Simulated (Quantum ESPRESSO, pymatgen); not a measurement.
**Ba2NiWO6: is the PBEsol cell converged?**

A determination of Ba2NiWO6 (Kristallografiya 19 386 1974; from the Crystallography Open Database) has the symmetry Fm-3m by its coordinates and, in the standard setting, a = 8.0660 Å; the temperature isn't stated. Of 1 other database entry left by a screen for date, conditions and known doubts (one for each paper, copies merged, outliers from papers on other subjects dropped), 1 agrees within 0.3 % on the edges; its volume differs by -0.1 %. The calculations give a static lattice, without the thermal and zero-point expansion that the measured cell holds, so a cell somewhat smaller than measured can be the better one. The base settings aren't converged: a higher cutoff moves the PBEsol volume by +0.5 %. Before PBEsol is judged against this, how far do numerical settings move its result?

Calculated with Quantum ESPRESSO 7.5; plane-wave DFT, scalar-relativistic, without spin-orbit coupling; levels PBEsol, program as each step says.

## Step 1: The structure

It takes space group Fm-3m (No. 225, cubic). The conventional cell has a = 8.066 Å, b = 8.066 Å, c = 8.066 Å, α = 90.00°, β = 90.00°, γ = 90.00°. Ba has 12 O at 2.86 Å nearest. Nearest to Ni lie 6 O at 2.18 Å. W has 6 O at 1.86 Å nearest. O has 1 W at 1.86 Å and 1 Ni at 2.18 Å and 4 Ba at 2.86 Å nearest. Farther neighbours and most contacts between anions are not listed.

## Step 2: PBEsol, the base run (Quantum ESPRESSO, GBRV 1.5 ultrasoft)

The work starts with PBEsol at the base settings of this series. The cutoff is 544 eV.

File pw.in:

```
&control
  calculation = 'vc-relax'
  pseudo_dir = './'
  outdir = './tmp'
  disk_io = 'none'
  tstress = .true.
  tprnfor = .true.
  forc_conv_thr = 3.89e-04
  etot_conv_thr = 1.0e-4
  nstep = 60
/
&system
  ibrav = 0
  nat = 10
  ntyp = 4
  ecutwfc = 40
  ecutrho = 240
  occupations = 'smearing'
  smearing = 'fd'
  degauss = 0.00367
  nspin = 2
  starting_magnetization(2) = 0.40
/
&electrons
  conv_thr = 5.0e-08
  mixing_beta = 0.4
  electron_maxstep = 120
/
&ions
/
&cell
  press_conv_thr = 0.15
/
ATOMIC_SPECIES
  Ba 137.327 ba_pbesol_v1.uspp.F.UPF
  Ni 58.693 ni_pbesol_v1.4.uspp.F.UPF
  W 183.840 w_pbesol_v1.2.uspp.F.UPF
  O 15.999 o_pbesol_v1.2.uspp.F.UPF
CELL_PARAMETERS angstrom
  0.00000000 4.03300000 4.03300000
  4.03300000 0.00000000 4.03300000
  4.03300000 4.03300000 0.00000000
ATOMIC_POSITIONS crystal
  Ba 0.25000000 0.25000000 0.25000000
  Ba 0.75000000 0.75000000 0.75000000
  Ni 0.50000000 0.50000000 0.50000000
  W 0.00000000 0.00000000 0.00000000
  O 0.77000000 0.23000000 0.23000000
  O 0.23000000 0.77000000 0.23000000
  O 0.23000000 0.77000000 0.77000000
  O 0.77000000 0.23000000 0.77000000
  O 0.23000000 0.23000000 0.77000000
  O 0.77000000 0.77000000 0.23000000
K_POINTS automatic
  6 6 6 0 0 0
```

Run with:

```bash
$ OMP_NUM_THREADS=1 mpirun -n 4 pw.x -nk 4 -in pw.in > pw.x.log
```

Log:

```text
Program PWSCF v.7.5 starts

     This program is part of the open-source Quantum ESPRESSO suite
     for quantum simulation of materials; please cite
         "P. Giannozzi et al., J. Phys.:Condens. Matter 21 395502 (2009);
         "P. Giannozzi et al., J. Phys.:Condens. Matter 29 465901 (2017);
         "P. Giannozzi et al., J. Chem. Phys. 152 154105 (2020);
          URL
     in publications or presentations arising from this work. More details at

     Parallel version (MPI & OpenMP), running on       4 processor cores
     Number of MPI processes:                 4
     Threads/MPI process:                     1

     MPI processes distributed on     1 nodes
     118991 MiB available memory on the printing compute node when the environment starts

     Current dimensions of program PWSCF are:
     Max number of different atomic species (ntypx) = 10
     Max number of k-points (npk) =  40000
     Max angular momentum in pseudopotentials (lmaxx) =  4
     Message from routine setup:
     using ibrav=0 with symmetry is DISCOURAGED, use correct ibrav instead

     K-points division:     npool     =       4
     Subspace diagonalization in iterative solution of the eigenvalue problem:
     a serial algorithm will be used

     G-vector sticks info
     --------------------
     sticks:   dense  smooth     PW     G-vecs:    dense   smooth      PW
     Sum        1921    1285    379                55657    30395    4813

     Using Slab Decomposition

     bravais-lattice index     =            0
     lattice parameter (alat)  =      10.7781  a.u.
     unit-cell volume          =     885.3424 (a.u.)^3
     number of atoms/cell      =           10
     number of atomic types    =            4
     number of electrons       =        88.00
     number of Kohn-Sham states=           53
     kinetic-energy cutoff     =      40.0000  Ry
     charge density cutoff     =     240.0000  Ry
     scf convergence threshold =      5.0E-08
     mixing beta               =       0.4000
     number of iterations used =            8  plain     mixing
     energy convergence thresh.=      1.0E-04
     force convergence thresh. =      3.9E-04
     press convergence thresh. =      1.5E-01
     Exchange-correlation= SLA  PW   PSX  PSC
                           (   1   4  10   8   0   0   0)
     nstep                     =           60

     celldm(1)=  10.778097  celldm(2)=   0.000000  celldm(3)=   0.000000
     celldm(4)=   0.000000  celldm(5)=   0.000000  celldm(6)=   0.000000

     crystal axes: (cart. coord. in units of alat)
               a(1) = (   0.000000   0.707107   0.707107 )
               a(2) = (   0.707107   0.000000   0.707107 )
               a(3) = (   0.707107   0.707107   0.000000 )

     reciprocal axes: (cart. coord. in units 2 pi/alat)
               b(1) = ( -0.707107  0.707107  0.707107 )
               b(2) = (  0.707107 -0.707107  0.707107 )
               b(3) = (  0.707107  0.707107 -0.707107 )

     PseudoPot. # 1 for Ba read from file:
     ./ba_pbesol_v1.uspp.F.UPF
     Pseudo is Ultrasoft + core correction, Zval = 10.0
     Generated by new atomic code, or converted to UPF format
     Using radial grid of  907 points,  7 beta functions with:
                l(1) =   0
                l(2) =   0
                l(3) =   1
                l(4) =   1
                l(5) =   2
                l(6) =   2
                l(7) =   3
     Q(r) pseudized with  6 coefficients,  rinner =    1.700   1.700   1.700
                                                       1.700   1.700   1.700
                                                       1.700

     PseudoPot. # 2 for Ni read from file:
     ./ni_pbesol_v1.4.uspp.F.UPF
     Pseudo is Ultrasoft + core correction, Zval = 18.0
     Generated by new atomic code, or converted to UPF format
     Using radial grid of  865 points,  6 beta functions with:
                l(1) =   0
                l(2) =   0
                l(3) =   1
[...]
Q(r) pseudized with 10 coefficients,  rinner =    0.980   0.980   0.980
                                                       0.980   0.980

     PseudoPot. # 3 for W  read from file:
     ./w_pbesol_v1.2.uspp.F.UPF
     Pseudo is Ultrasoft + core correction, Zval = 14.0
     Generated by new atomic code, or converted to UPF format
     Using radial grid of  923 points,  8 beta functions with:
[...]
Q(r) pseudized with  6 coefficients,  rinner =    1.350   1.350   1.350
                                                       1.350   1.350   1.350
                                                       1.350

     PseudoPot. # 4 for O  read from file:
     ./o_pbesol_v1.2.uspp.F.UPF
     Pseudo is Ultrasoft + core correction, Zval =  6.0
     Generated by new atomic code, or converted to UPF format
     Using radial grid of  737 points,  5 beta functions with:
[...]
Q(r) pseudized with  8 coefficients,  rinner =    0.900   0.900   0.900
                                                       0.900   0.900

     atomic species   valence    mass     pseudopotential
     Ba               10.00   137.32700     Ba( 1.00)
     Ni               18.00    58.69300     Ni( 1.00)
[...]
site n.     atom                  positions (alat units)
         1        Ba     tau(   1) = (   0.3511986   0.3511986   0.3511986  )
         2        Ba     tau(   2) = (   1.0535957   1.0535957   1.0535957  )
         3        Ni     tau(   3) = (   0.7023971   0.7023971   0.7023971  )
         4        W      tau(   4) = (  -0.0000000   0.0000000   0.0000000  )
         5        O      tau(   5) = (   0.3389885   0.7023971   0.7023971  )
         6        O      tau(   6) = (   0.7023971   0.3389885   0.7023971  )
         7        O      tau(   7) = (   1.0658057   0.7023971   0.7023971  )
         8        O      tau(   8) = (   0.7023971   1.0658057   0.7023971  )
         9        O      tau(   9) = (   0.7023971   0.7023971   0.3389885  )
        10        O      tau(  10) = (   0.7023971   0.7023971   1.0658057  )

     number of k points=    16  Fermi-Dirac smearing, width (Ry)=  0.0037
     [... k-point list left out ...]

     Dense  grid:    54313 G-vectors     FFT dimensions: (  54,  54,  54)

     Smooth grid:    29627 G-vectors     FFT dimensions: (  45,  45,  45)

     Estimated max dynamical RAM per process >     207.90 MB

     Estimated total dynamical RAM >     752.03 MB

     Check: negative core charge=   -0.000004
     Generating pointlists ...

     Initial potential from superposition of free atoms

     starting charge      85.8720, renormalised to      88.0000

[...]
Starting wfcs are   76 randomized atomic wfcs

[...]
per-process dynamical memory:   120.8 Mb

     Self-consistent Calculation

[...]
c_bands:  1 eigenvalues not converged
[...]
total energy              =    -836.67947117 Ry
[...]
iteration # 12     ecut=    40.00 Ry     beta= 0.40
     Davidson diagonalization with overlap
     ethr =  7.24E-09,  avg # of iterations =  2.1

[...]
total cpu time spent up to now is      301.6 secs

     total energy              =    -836.67947178 Ry
     estimated scf accuracy    <       0.00000054 Ry

     total magnetization       =     2.00 Bohr mag/cell
     absolute magnetization    =     2.13 Bohr mag/cell

     iteration # 13     ecut=    40.00 Ry     beta= 0.40
     Davidson diagonalization with overlap
     ethr =  6.16E-10,  avg # of iterations =  3.7

[...]
total cpu time spent up to now is      305.3 secs

     total energy              =    -836.67947193 Ry
     estimated scf accuracy    <       0.00000003 Ry

     total magnetization       =     2.00 Bohr mag/cell
     absolute magnetization    =     2.13 Bohr mag/cell

     iteration # 14     ecut=    40.00 Ry     beta= 0.40
     Davidson diagonalization with overlap
     ethr =  3.69E-11,  avg # of iterations =  3.9

     negative rho (up, down):  1.194E-01 1.192E-01

     total cpu time spent up to now is      309.0 secs

     total energy              =    -836.67947196 Ry
     estimated scf accuracy    <          1.5E-09 Ry

     total magnetization       =     2.00 Bohr mag/cell
     absolute magnetization    =     2.13 Bohr mag/cell

     iteration # 15     ecut=    40.00 Ry     beta= 0.40
     Davidson diagonalization with overlap
     ethr =  1.66E-12,  avg # of iterations =  3.8

     negative rho (up, down):  1.194E-01 1.192E-01

     total cpu time spent up to now is      313.3 secs

     total energy              =    -836.67947197 Ry
     estimated scf accuracy    <          1.1E-09 Ry

     total magnetization       =     2.00 Bohr mag/cell
     absolute magnetization    =     2.13 Bohr mag/cell

     iteration # 16     ecut=    40.00 Ry     beta= 0.40
     Davidson diagonalization with overlap
     ethr =  1.21E-12,  avg # of iterations =  2.0

     negative rho (up, down):  1.194E-01 1.192E-01

     Magnetic moment per site  (integrated on atomic sphere of radius R)
[...]
atom   6 (R=0.134)  charge=  5.1300  magn=  0.0626
     atom   7 (R=0.134)  charge=  5.1300  magn=  0.0626
     atom   8 (R=0.134)  charge=  5.1300  magn=  0.0626
     atom   9 (R=0.134)  charge=  5.1300  magn=  0.0626
     atom  10 (R=0.134)  charge=  5.1300  magn=  0.0626

     total cpu time spent up to now is      316.9 secs

     End of self-consistent calculation
     [... eigenvalues left out ...]
     the Fermi energy is    12.3423 ev

!    total energy              =    -836.67947197 Ry
     estimated scf accuracy    <          4.9E-11 Ry
     smearing contrib. (-TS)   =      -0.00000316 Ry
     internal energy E=F+TS    =    -836.67946882 Ry

     The total energy is F=E-TS. E is the sum of the following terms:
     one-electron contribution =    -386.78839596 Ry
     hartree contribution      =     246.70337580 Ry
     xc contribution           =    -175.01887756 Ry
     ewald contribution        =    -521.57557109 Ry

     total magnetization       =     2.00 Bohr mag/cell
     absolute magnetization    =     2.13 Bohr mag/cell

     convergence has been achieved in  16 iterations

     negative rho (up, down):  1.194E-01 1.192E-01

     Forces acting on atoms (cartesian axes, Ry/au):

[...]
atom    6 type  4   force =    -0.00000000    0.00008180    0.00000000
     atom    7 type  4   force =    -0.00008180    0.00000000   -0.00000000
     atom    8 type  4   force =    -0.00000000   -0.00008180    0.00000000
     atom    9 type  4   force =    -0.00000000    0.00000000    0.00008180
     atom   10 type  4   force =    -0.00000000    0.00000000   -0.00008180

     Total force =     0.000200     Total SCF correction =     0.000003

     Computing stress (Cartesian axis) and pressure

     negative rho (up, down):  1.194E-01 1.192E-01
          total   stress  (Ry/bohr**3)                   (kbar)     P=       -1.78
  -0.00001213   0.00000000  -0.00000000           -1.78        0.00       -0.00
   0.00000000  -0.00001213   0.00000000            0.00       -1.78        0.00
  -0.00000000  -0.00000000  -0.00001213           -0.00       -0.00       -1.78

     Message from routine punch:
     Nothing written, as per user request (disk_io='none')

     [... timings left out ...]
=------------------------------------------------------------------------------=
   JOB DONE.
=------------------------------------------------------------------------------=
```

It took 5.4 min on 4 MPI ranks of Arm Neoverse V2, shared host; peak memory 1 GiB.

Relaxation path:

```csv
step,energy less that of the first step (eV),largest force (eV/Å),volume (Å³)
1,0.0000,3.5134,131.19
2,-0.6437,0.1241,136.42
3,-0.8151,0.1393,131.94
4,-0.8574,0.0830,128.35
5,-0.8582,0.0188,128.59
6,-0.8582,0.0004,128.59
7,-0.8409,0.0021,128.59
```

```csv
"conventional cell, symmetrised",before,after,change
a (Å),8.066,8.012,-0.7 %
b (Å),8.066,8.012,-0.7 %
c (Å),8.066,8.012,-0.7 %
volume (Å³/atom),13.12,12.86,-2.0 %
```

The atoms that moved most (Å, as changes of fractional coordinates times the final cell):

```csv
atom,dx,dy,dz,length
O7,-0.091,0.000,0.000,0.091
O8,0.000,-0.091,0.000,0.091
O10,0.000,0.000,-0.091,0.091
O5,0.091,0.000,0.000,0.091
O9,0.000,0.000,0.091,0.091
O6,0.000,0.091,0.000,0.091
```

The relaxed structure:

```cif
data_structure
_symmetry_space_group_name_H-M 'P 1'
_symmetry_Int_Tables_number 1
_cell_length_a 5.6655
_cell_length_b 5.6655
_cell_length_c 5.6655
_cell_angle_alpha 60.000
_cell_angle_beta 60.000
_cell_angle_gamma 60.000
_cell_volume 128.59
loop_
_atom_site_label
_atom_site_type_symbol
_atom_site_fract_x
_atom_site_fract_y
_atom_site_fract_z
_atom_site_occupancy
Ba1 Ba 0.25000 0.25000 0.25000 1
Ba2 Ba 0.75000 0.75000 0.75000 1
Ni3 Ni 0.50000 0.50000 0.50000 1
W4 W 0.00000 0.00000 0.00000 1
O5 O 0.75869 0.24131 0.24131 1
O6 O 0.24131 0.75869 0.24131 1
O7 O 0.24131 0.75869 0.75869 1
O8 O 0.75869 0.24131 0.75869 1
O9 O 0.24131 0.24131 0.75869 1
O10 O 0.75869 0.75869 0.24131 1
```

Quantum ESPRESSO ends a cell relaxation with one calculation on a basis chosen anew, whose energy isn't comparable with those of the walk. The program keeps the symmetry of the start, so no distortion to lower symmetry was tested.

Conventional cell: a = 8.0123 Å (-0.67 %); volume 12.859 Å³ an atom; total moment 2.00 μB a primitive cell.

PBEsol: volume error -2.0 %. Part of it may come from the ferromagnetic order that the start imposes.

## Step 3: PBEsol, k-mesh 3×3×3

This run takes the base input with another k-mesh, to see whether the cell has converged in Brillouin-zone sampling.

pw.in, as its differences from that of step 2:

```diff
@@ -54,2 +54,2 @@
 K_POINTS automatic
-  6 6 6 0 0 0
+  3 3 3 0 0 0
```

Log:

```text
[banner, memory and clock lines left out]
Program PWSCF v.7.5 starts

          URL

     Message from routine setup:
     using ibrav=0 with symmetry is DISCOURAGED, use correct ibrav instead

     G-vector sticks info

     bravais-lattice index     =            0
     lattice parameter (alat)  =      10.7781  a.u.
     unit-cell volume          =     885.3424 (a.u.)^3
     number of atoms/cell      =           10
[...]
Computing stress (Cartesian axis) and pressure

     negative rho (up, down):  1.194E-01 1.192E-01
          total   stress  (Ry/bohr**3)                   (kbar)     P=       -1.83
[...]
-0.00000000  -0.00001242  -0.00000000           -0.00       -1.83       -0.00
   0.00000000  -0.00000000  -0.00001242            0.00       -0.00       -1.83

     Message from routine punch:
     Nothing written, as per user request (disk_io='none')

     [... timings left out ...]
[key lines of the parts left out:]
!    total energy              =    -836.67857067 Ry
total magnetization       =     2.00 Bohr mag/cell
the Fermi energy is    12.2866 ev
convergence has been achieved in  16 iterations
```

Elapsed: 2.2 min, on 4 MPI ranks; peak memory 0.95 GiB.

Conventional cell: a = 8.0128 Å (-0.66 %); volume 12.861 Å³ an atom; total moment 2.00 μB a primitive cell.

PBEsol, k-mesh 3×3×3: volume error -2.0 %, against -2.0 % for PBEsol; the edges move by 0.01 % at most.

## Step 4: PBEsol, cutoff 735 eV

This run takes the base input with another plane-wave cutoff, for wavefunctions and density alike. Stress converges more slowly with the basis than energy does, so cells feel a low cutoff first.

pw.in, as its differences from that of step 3:

```diff
@@ -15,4 +15,4 @@
   ntyp = 4
-  ecutwfc = 40
-  ecutrho = 240
+  ecutwfc = 54
+  ecutrho = 324
   occupations = 'smearing'
@@ -54,2 +54,2 @@
 K_POINTS automatic
-  3 3 3 0 0 0
+  6 6 6 0 0 0
```

Log:

```text
[banner, memory and clock lines left out]
Program PWSCF v.7.5 starts

          URL

     Message from routine setup:
     using ibrav=0 with symmetry is DISCOURAGED, use correct ibrav instead

     G-vector sticks info

     bravais-lattice index     =            0
     lattice parameter (alat)  =      10.7781  a.u.
     unit-cell volume          =     885.3424 (a.u.)^3
     number of atoms/cell      =           10
[...]
Computing stress (Cartesian axis) and pressure

     negative rho (up, down):  1.206E-01 1.204E-01
          total   stress  (Ry/bohr**3)                   (kbar)     P=       -0.21
[...]
-0.00000000  -0.00000145   0.00000000           -0.00       -0.21        0.00
  -0.00000000   0.00000000  -0.00000145           -0.00        0.00       -0.21

     Message from routine punch:
     Nothing written, as per user request (disk_io='none')

     [... timings left out ...]
[key lines of the parts left out:]
!    total energy              =    -836.69175819 Ry
total magnetization       =     2.00 Bohr mag/cell
the Fermi energy is    12.2415 ev
convergence has been achieved in  16 iterations
```

Elapsed: 9.5 min, on 4 MPI ranks; peak memory 1.5 GiB.

Conventional cell: a = 8.0258 Å (-0.50 %); volume 12.924 Å³ an atom; total moment 2.00 μB a primitive cell.

PBEsol, cutoff 735 eV: volume error -1.5 %, against -2.0 % for PBEsol; the edges move by 0.17 % at most.

## Step 5: PBEsol, k-mesh 4×4×4

This run takes the base input with another k-mesh, to see whether the cell has converged in Brillouin-zone sampling.

pw.in, as its differences from that of step 4:

```diff
@@ -15,4 +15,4 @@
   ntyp = 4
-  ecutwfc = 54
-  ecutrho = 324
+  ecutwfc = 40
+  ecutrho = 240
   occupations = 'smearing'
@@ -54,2 +54,2 @@
 K_POINTS automatic
-  6 6 6 0 0 0
+  4 4 4 0 0 0
```

Log:

```text
[banner, memory and clock lines left out]
Program PWSCF v.7.5 starts

          URL

     Message from routine setup:
     using ibrav=0 with symmetry is DISCOURAGED, use correct ibrav instead

     G-vector sticks info

     bravais-lattice index     =            0
     lattice parameter (alat)  =      10.7781  a.u.
     unit-cell volume          =     885.3424 (a.u.)^3
     number of atoms/cell      =           10
[...]
Computing stress (Cartesian axis) and pressure

     negative rho (up, down):  1.194E-01 1.192E-01
          total   stress  (Ry/bohr**3)                   (kbar)     P=       -1.80
[...]
-0.00000000  -0.00001226   0.00000000           -0.00       -1.80        0.00
   0.00000000   0.00000000  -0.00001226            0.00        0.00       -1.80

     Message from routine punch:
     Nothing written, as per user request (disk_io='none')

     [... timings left out ...]
[key lines of the parts left out:]
!    total energy              =    -836.67946826 Ry
total magnetization       =     2.00 Bohr mag/cell
the Fermi energy is    12.3293 ev
convergence has been achieved in  15 iterations
```

Wall time 3.3 min (4 MPI ranks); peak memory 0.95 GiB.

Conventional cell: a = 8.0124 Å (-0.66 %); volume 12.860 Å³ an atom; total moment 2.00 μB a primitive cell.

PBEsol, k-mesh 4×4×4: volume error -2.0 %, against -2.0 % for PBEsol; the edges move by 0.00 % at most.

[end of part 1 of 2]

[Logs are printed without paths, hosts, clocks, repeated set-up lines and the standing remarks that a program may print on its own settings, such as how far it seeks lower states.]

[Hosts, paths, dates, database ids (printed as entryN), source tags and the programs' standing remarks are cut or masked in the printed files.]

[Quantum ESPRESSO's closing line is left out.]
